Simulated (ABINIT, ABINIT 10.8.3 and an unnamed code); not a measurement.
**Do two plane-wave codes agree on SiC (P6_3mc)?**

At matched settings, how closely do two programs agree for SiC (P6_3mc)?

Program: ABINIT 10.8.3 and the unnamed code. Level of theory: PBE and many-body steps on it, plane waves. Results are calculated unless marked as measured.

Most raw output is cut from this account.

## 1. The starting structure

It takes space group P6_3mc (No. 186, hexagonal). Conventional cell: a = 3.077 Å, b = 3.077 Å, c = 15.098 Å, α = 90.00°, β = 90.00°, γ = 120.00°. Si has 4 C at 1.88 to 1.89 Å nearest. Nearest to Si lie 4 C at 1.88 to 1.89 Å. Nearest to Si lie 4 C at 1.89 Å. C has 4 Si at 1.88 to 1.89 Å nearest. Nearest to C lie 4 Si at 1.88 to 1.89 Å. C has 4 Si at 1.89 Å nearest. Farther neighbours are not listed.

The cell and positions are those that the Materials Project relaxed with its own functionals (PBE, PBE+U or r2SCAN), kept fixed.

## 2. Empty states on the mesh, 6×6×1 mesh, 898 bands

This step: ABINIT 10.8.3; DFT, PBE, plane waves, norm-conserving pseudopotentials.

The sums over transitions need many empty states on a uniform mesh; this step solves for them.

Input file run.abi:

```
acell 3*1.0 Angstrom
rprim 
  3.076621010229 -0.000000000007 0.000000000000
  -1.538310505109 2.664431952678 0.000000000000
  0.000000000000 0.000000000000 15.098084320000
ntypat 2
znucl 14 6
natom 12
typat 1 1 1 1 1 1 2 2 2 2 2 2
xred 
  0.333333333333 0.666666666667 0.832986150000
  0.666666666667 0.333333333333 0.332986150000
  0.666666666667 0.333333333333 0.666500600000
  0.333333333333 0.666666666667 0.166500600000
  0.000000000000 0.000000000000 0.499729420000
  0.000000000000 0.000000000000 0.999729420000
  0.000000000000 0.000000000000 0.874366410000
  0.000000000000 0.000000000000 0.374366410000
  0.333333333333 0.666666666667 0.707996780000
  0.666666666667 0.333333333333 0.207996780000
  0.666666666667 0.333333333333 0.541521640000
  0.333333333333 0.666666666667 0.041521640000
pp_dirpath "pseudos"
pseudos "Si.upf, C.upf"
ecut 37
ngkpt 6 6 1
nshiftk 1
shiftk 0 0 0
kptopt 1
chksymbreak 0
iscf -2
irdden 1
istwfk *1
nband 898
nbdbuf 80
tolwfr 1e-09
nstep 60
prtvol 0
indata_prefix "in"
outdata_prefix "out"
tmpdata_prefix "tmp"
```

Launch:

```
$ OMP_NUM_THREADS=1 mpirun -n 16 abinit run.abi > log
```

Numbers from this step:

| Quantity | Value |
| --- | --- |
| gap | 2.027 eV |
| k of the valence top | 0, 0, 0 |
| k of the conduction bottom | 0.5, 0, 0 |
| least direct gap | 3.130 eV |
| k points computed | 7 |
| lowest point of the top converged band, above the valence top | 181.4774 eV |

On this mesh the gap is 2.027 eV.

The density comes from a self-consistent run that is not shown.

## 3. Screening, 6×6×1 mesh, 348 bands, screening to 176.9 eV

The RPA dielectric matrix is built and inverted for each q.

This step: RPA screening on PBE, plane waves, norm-conserving pseudopotentials.

Edit run.abi of step 2 so:

```diff
@@ -30,10 +30,11 @@
 chksymbreak 0
-iscf -2
-irdden 1
 istwfk *1
-nband 898
-nbdbuf 80
-tolwfr 1e-09
-nstep 60
-prtvol 0
+occopt 1
+irdwfk 1
+optdriver 3
+nband 348
+ecuteps 6.5
+inclvkb 2
+awtr 1
+symchi 1
 indata_prefix "in"
```

Numbers from this step:

```yaml
eps_infinity_with_local_fields_on_this_mesh_along_the_program_s_q_direction: 6.959
the_same_without_local_fields: 7.614
plasma_frequency: 23.12 eV
plane_waves_in_the_screening_matrix: 675
```

Local fields lower ε∞ by 9 %. On a Γ-centred mesh this coarse the value itself is usually too large, while a short band sum pulls it down.

## 4. ABINIT, norm-conserving, Godby-Needs plasmon pole

The self-energy is evaluated for the states that the input lists, and the levels follow from it, in one-shot runs by the linearised quasiparticle equation.

This step: G0W0 on PBE, plane waves, norm-conserving pseudopotentials.

Edit run.abi of step 3 so:

```diff
@@ -33,8 +33,17 @@
 irdwfk 1
-optdriver 3
+optdriver 4
 nband 348
+gwcalctyp 0
+ecutsigx 37
+symsigma 1
+nkptgw 2
+kptgw 
+  0.0000000000 0.0000000000 0.0000000000
+  0.5000000000 0.0000000000 0.0000000000
+bdgw 
+  23 26
+  23 26
 ecuteps 6.5
-inclvkb 2
-awtr 1
-symchi 1
+irdscr 1
+ppmodel 1
 indata_prefix "in"
```

Numbers from this step:

| Property | Result |
| --- | --- |
| G0W0 gap on the points computed | 2.712 eV |
| starting gap on the mesh | 2.027 eV |
| k of the valence top | 0, 0, 0 |
| k of the conduction bottom | 0.5, 0, 0 |
| Z at the valence top | 0.793 |
| Z at the conduction bottom | 0.817 |
| least direct G0W0 gap on the computed points | 3.960 eV |

The gap on the mesh goes from 2.03 eV to 2.71 eV, a correction of +0.69 eV.

## 5. Screening, 6×6×1 mesh, 348 bands, screening to 176.9 eV

This step: RPA screening on PBE, plane waves, norm-conserving pseudopotentials.

Edit run.abi of step 4 so:

```diff
@@ -33,17 +33,14 @@
 irdwfk 1
-optdriver 4
+optdriver 3
 nband 348
-gwcalctyp 0
-ecutsigx 37
-symsigma 1
-nkptgw 2
-kptgw 
-  0.0000000000 0.0000000000 0.0000000000
-  0.5000000000 0.0000000000 0.0000000000
-bdgw 
-  23 26
-  23 26
 ecuteps 6.5
-irdscr 1
-ppmodel 1
+inclvkb 2
+awtr 1
+symchi 1
+gwcalctyp 2
+nfreqre 16
+freqremax 40 eV
+nfreqim 8
+spmeth 1
+nomegasf 120
 indata_prefix "in"
```

This step gave:

```yaml
eps_infinity_with_local_fields_on_this_mesh_along_the_program_s_q_direction: 6.993
the_same_without_local_fields: 7.654
plasma_frequency: 23.12 eV
plane_waves_in_the_screening_matrix: 675
```

## 6. ABINIT, norm-conserving, contour deformation

This step: G0W0 on PBE, plane waves, norm-conserving pseudopotentials.

Edit run.abi of step 5 so:

```diff
@@ -33,14 +33,17 @@
 irdwfk 1
-optdriver 3
+optdriver 4
 nband 348
+gwcalctyp 2
+ecutsigx 37
+symsigma 1
+nkptgw 2
+kptgw 
+  0.0000000000 0.0000000000 0.0000000000
+  0.5000000000 0.0000000000 0.0000000000
+bdgw 
+  23 26
+  23 26
 ecuteps 6.5
-inclvkb 2
-awtr 1
-symchi 1
-gwcalctyp 2
-nfreqre 16
-freqremax 40 eV
-nfreqim 8
-spmeth 1
-nomegasf 120
+irdscr 1
+gwmem 01
 indata_prefix "in"
```

Numbers from this step:

| Item | Value |
| --- | --- |
| G0W0 gap on the points computed | 2.769 eV |
| starting gap on the mesh | 2.027 eV |
| k of the valence top | 0, 0, 0 |
| k of the conduction bottom | 0.5, 0, 0 |
| Z at the valence top | 0.787 |
| Z at the conduction bottom | 0.812 |
| least direct G0W0 gap on the computed points | 4.006 eV |

Against G0W0 in ABINIT (6×6×1 mesh, 348 bands, screening to 176.9 eV, Godby-Needs plasmon pole), the gap moves by +0.057 eV.

## 7. The unnamed code, norm-conserving, Godby-Needs plasmon pole

This step: unnamed code; G0W0 on PBE, plane waves, norm-conserving pseudopotentials.

Now the one-shot GW correction: screening in the RPA, then the self-energy of the levels asked for.

Input file input.yaml:

```yaml
crystal:
  lattice:
    - [3.0766210102, 0.0, 0.0]
    - [-1.5383105051, 2.6644319527, 0.0]
    - [0.0, 0.0, 15.09808432]
  atoms:
    - { symbol: Si, position: [0.3333333333, 0.6666666667, 0.83298615] }
    - { symbol: Si, position: [0.6666666667, 0.3333333333, 0.33298615] }
    - { symbol: Si, position: [0.6666666667, 0.3333333333, 0.6665006] }
    - { symbol: Si, position: [0.3333333333, 0.6666666667, 0.1665006] }
    - { symbol: Si, position: [0.0, 0.0, 0.49972942] }
    - { symbol: Si, position: [0.0, 0.0, 0.99972942] }
    - { symbol: C, position: [0.0, 0.0, 0.87436641] }
    - { symbol: C, position: [0.0, 0.0, 0.37436641] }
    - { symbol: C, position: [0.3333333333, 0.6666666667, 0.70799678] }
    - { symbol: C, position: [0.6666666667, 0.3333333333, 0.20799678] }
    - { symbol: C, position: [0.6666666667, 0.3333333333, 0.54152164] }
    - { symbol: C, position: [0.3333333333, 0.6666666667, 0.04152164] }
kpoints:
  mp_grid: { grid: [6, 6, 1] }
hamiltonian:
  xc: pbe
  pseudopotentials: { kind: nc, accuracy: standard }
scf:
  occupations: { method: fixed }
gw:
  n_empty_bands: 324
  ecut_chi: 176.87
  qp_bands: [v2, c2]
  qp_kpoints: [[0.0, 0.0, 0.0], [0.5, 0.0, 0.0]]
  screening: { model: godby_needs }
  pair_densities: pseudo
  plasmon_pole_fit_frequency: 23.1248
basis:
  ecutwfc: 1006.82
```

Launch:

```
$ dft run input.yaml --threads 16 --pin off --max-ram 29491MiB --backend cpu --events-out ev --progress --plain --runs-dir out
```

Wall time 50 s (16 threads); peak memory 5.7 GiB; 11 min of CPU time.

This step gave:

- G0W0 gap on the points computed: 2.745 eV
- starting gap on the mesh: 2.026 eV
- Z at the valence top: 0.7927
- Z at the conduction bottom: 0.8168
- k of the valence top: 0, 0, 0
- k of the conduction bottom: 0, -0.5, 0
- gap by the linearised equation: 2.746 eV

Against G0W0 in ABINIT (6×6×1 mesh, 348 bands, screening to 176.9 eV, Godby-Needs plasmon pole), the gap moves by +0.033 eV.

## 8. The unnamed code, PAW, contour deformation

This step: G0W0 on PBE, plane waves, PAW.

Edit input.yaml of step 7 so:

```diff
@@ -22,3 +22,2 @@
   xc: pbe
-  pseudopotentials: { kind: nc, accuracy: standard }
 scf:
@@ -30,6 +29,2 @@
   qp_kpoints: [[0.0, 0.0, 0.0], [0.5, 0.0, 0.0]]
-  screening: { model: godby_needs }
-  pair_densities: pseudo
-  plasmon_pole_fit_frequency: 23.1248
-basis:
-  ecutwfc: 1006.82
+  screening: { model: contour_deformation }
```

Wall time 55 s (16 threads); peak memory 2.9 GiB.

This step gave:

```
G0W0 gap on the points computed : 2.825 eV
starting gap on the mesh        : 2.023 eV
Z at the valence top            : 0.7892
Z at the conduction bottom      : 0.8146
k of the valence top            : 0, 0, 0
k of the conduction bottom      : 0, -0.5, 0
gap by the linearised equation  : 2.827 eV
```

Against G0W0 in ABINIT (6×6×1 mesh, 348 bands, screening to 176.9 eV, contour deformation), the gap moves by +0.056 eV.

## 9. The unnamed code, norm-conserving, contour deformation

This step: G0W0 on PBE, plane waves, norm-conserving pseudopotentials.

Edit input.yaml of step 8 so:

```diff
@@ -22,2 +22,3 @@
   xc: pbe
+  pseudopotentials: { kind: nc, accuracy: standard }
 scf:
@@ -30 +31,4 @@
   screening: { model: contour_deformation }
+  pair_densities: pseudo
+basis:
+  ecutwfc: 1006.82
```

It took 39 s on 16 threads; peak memory 6 GiB; 9.2 min of CPU time.

Numbers from this step:

| Property | Result |
| --- | --- |
| G0W0 gap on the points computed | 2.788 eV |
| starting gap on the mesh | 2.026 eV |
| k of the valence top | 0, 0, 0 |
| k of the conduction bottom | 0, -0.5, 0 |
| gap by the linearised equation | 2.790 eV |

Against G0W0 in ABINIT (6×6×1 mesh, 348 bands, screening to 176.9 eV, contour deformation), the gap moves by +0.019 eV.

## 10. Side by side

Times are wall times on the hardware named with each run, good to a factor of about two.

```
                                              run   mesh  bands  screening cutoff (eV)  DFT gap (eV)  gap on the mesh (eV)  direct (eV)  ε∞ used     time
ABINIT, norm-conserving, Godby-Needs plasmon pole  6×6×1    348                  176.9         2.027                 2.712        3.960     6.96        -
     ABINIT, norm-conserving, contour deformation  6×6×1    348                  176.9         2.027                 2.769        4.006     6.99        -
unnamed code, norm-conserving, Godby-Needs plasmon pole  6×6×1    348                 176.87         2.026                 2.745            -     6.95     50 s
                unnamed, PAW, contour deformation  6×6×1    348                 176.87         2.023                 2.825            -     6.99     55 s
    unnamed, norm-conserving, contour deformation  6×6×1    348                 176.87         2.026                 2.788            -     6.95     39 s
```

## 11. What came out

| Property | Result |
| --- | --- |
| ABINIT, norm-conserving, Godby-Needs plasmon pole | 2.712 eV |
| ABINIT, norm-conserving, contour deformation | 2.769 eV |
| unnamed code, norm-conserving, Godby-Needs plasmon pole | 2.745 eV |
| unnamed code, PAW, contour deformation | 2.825 eV |
| unnamed code, norm-conserving, contour deformation | 2.788 eV |
| known limits | not at the basis limit; coarse k mesh |

In words: unnamed code, norm-conserving, Godby-Needs plasmon pole lies +0.033 eV from ABINIT, norm-conserving, Godby-Needs plasmon pole; the starts differ by −0.0002 eV and the shifts by +0.033 eV. The unnamed code, PAW, contour deformation lies +0.056 eV from ABINIT, norm-conserving, contour deformation; the starts differ by −0.004 eV and the shifts by +0.059 eV. The unnamed code, norm-conserving, contour deformation lies +0.019 eV from ABINIT, norm-conserving, contour deformation; the starts differ by −0.0002 eV and the shifts by +0.019 eV. Rows with PAW differ in potentials and in the treatment of core-valence exchange; only pairs with norm-conserving files and the same frequency model test the programs themselves. The unnamed code builds its density on the GW mesh itself and its time holds the whole chain; ABINIT read a density from a denser mesh. Bands and cutoff are finite, so the gap is not at the basis limit. The miss can reach some tenths of an eV and take either sign; the mesh is an error of its own. In the G0W0 runs levels were corrected at 2 k points alone, so a gap called «on the mesh» is the least over those, and an edge elsewhere would be missed. The 6×6×1 mesh is coarse for this cell (its supercell is 15 Å along the shortest edge). The RPA ε∞ on it, from the PBE start, is 6.91 and 6.96; such meshes misread the long-range screening, most where the gap is narrow.

[Paths, hosts, dates, memory and timing lines, banners, echoed tables and standing remarks are left out of the program output.]

[Logs are printed without paths, hosts, clocks, repeated set-up lines and the standing remarks that a program may print on its own settings, such as how far it seeks lower states.]

[Runs of the session that timed out or met a known fault of the program may be left out.]

[Hosts, paths, dates, database ids (printed as entryN), source tags and the programs' standing remarks are cut or masked in the printed files.]

[G0W0 gaps are taken among the corrected bands and points alone; a level outside them can change the order at an edge.]

[Where the unnamed code stands beside ABINIT at settings called matched, ABINIT's density can come from a denser mesh and the files from another edition; pairs whose starting gaps differed by over 0.03 eV were left out, so agreement reads better than it is.]
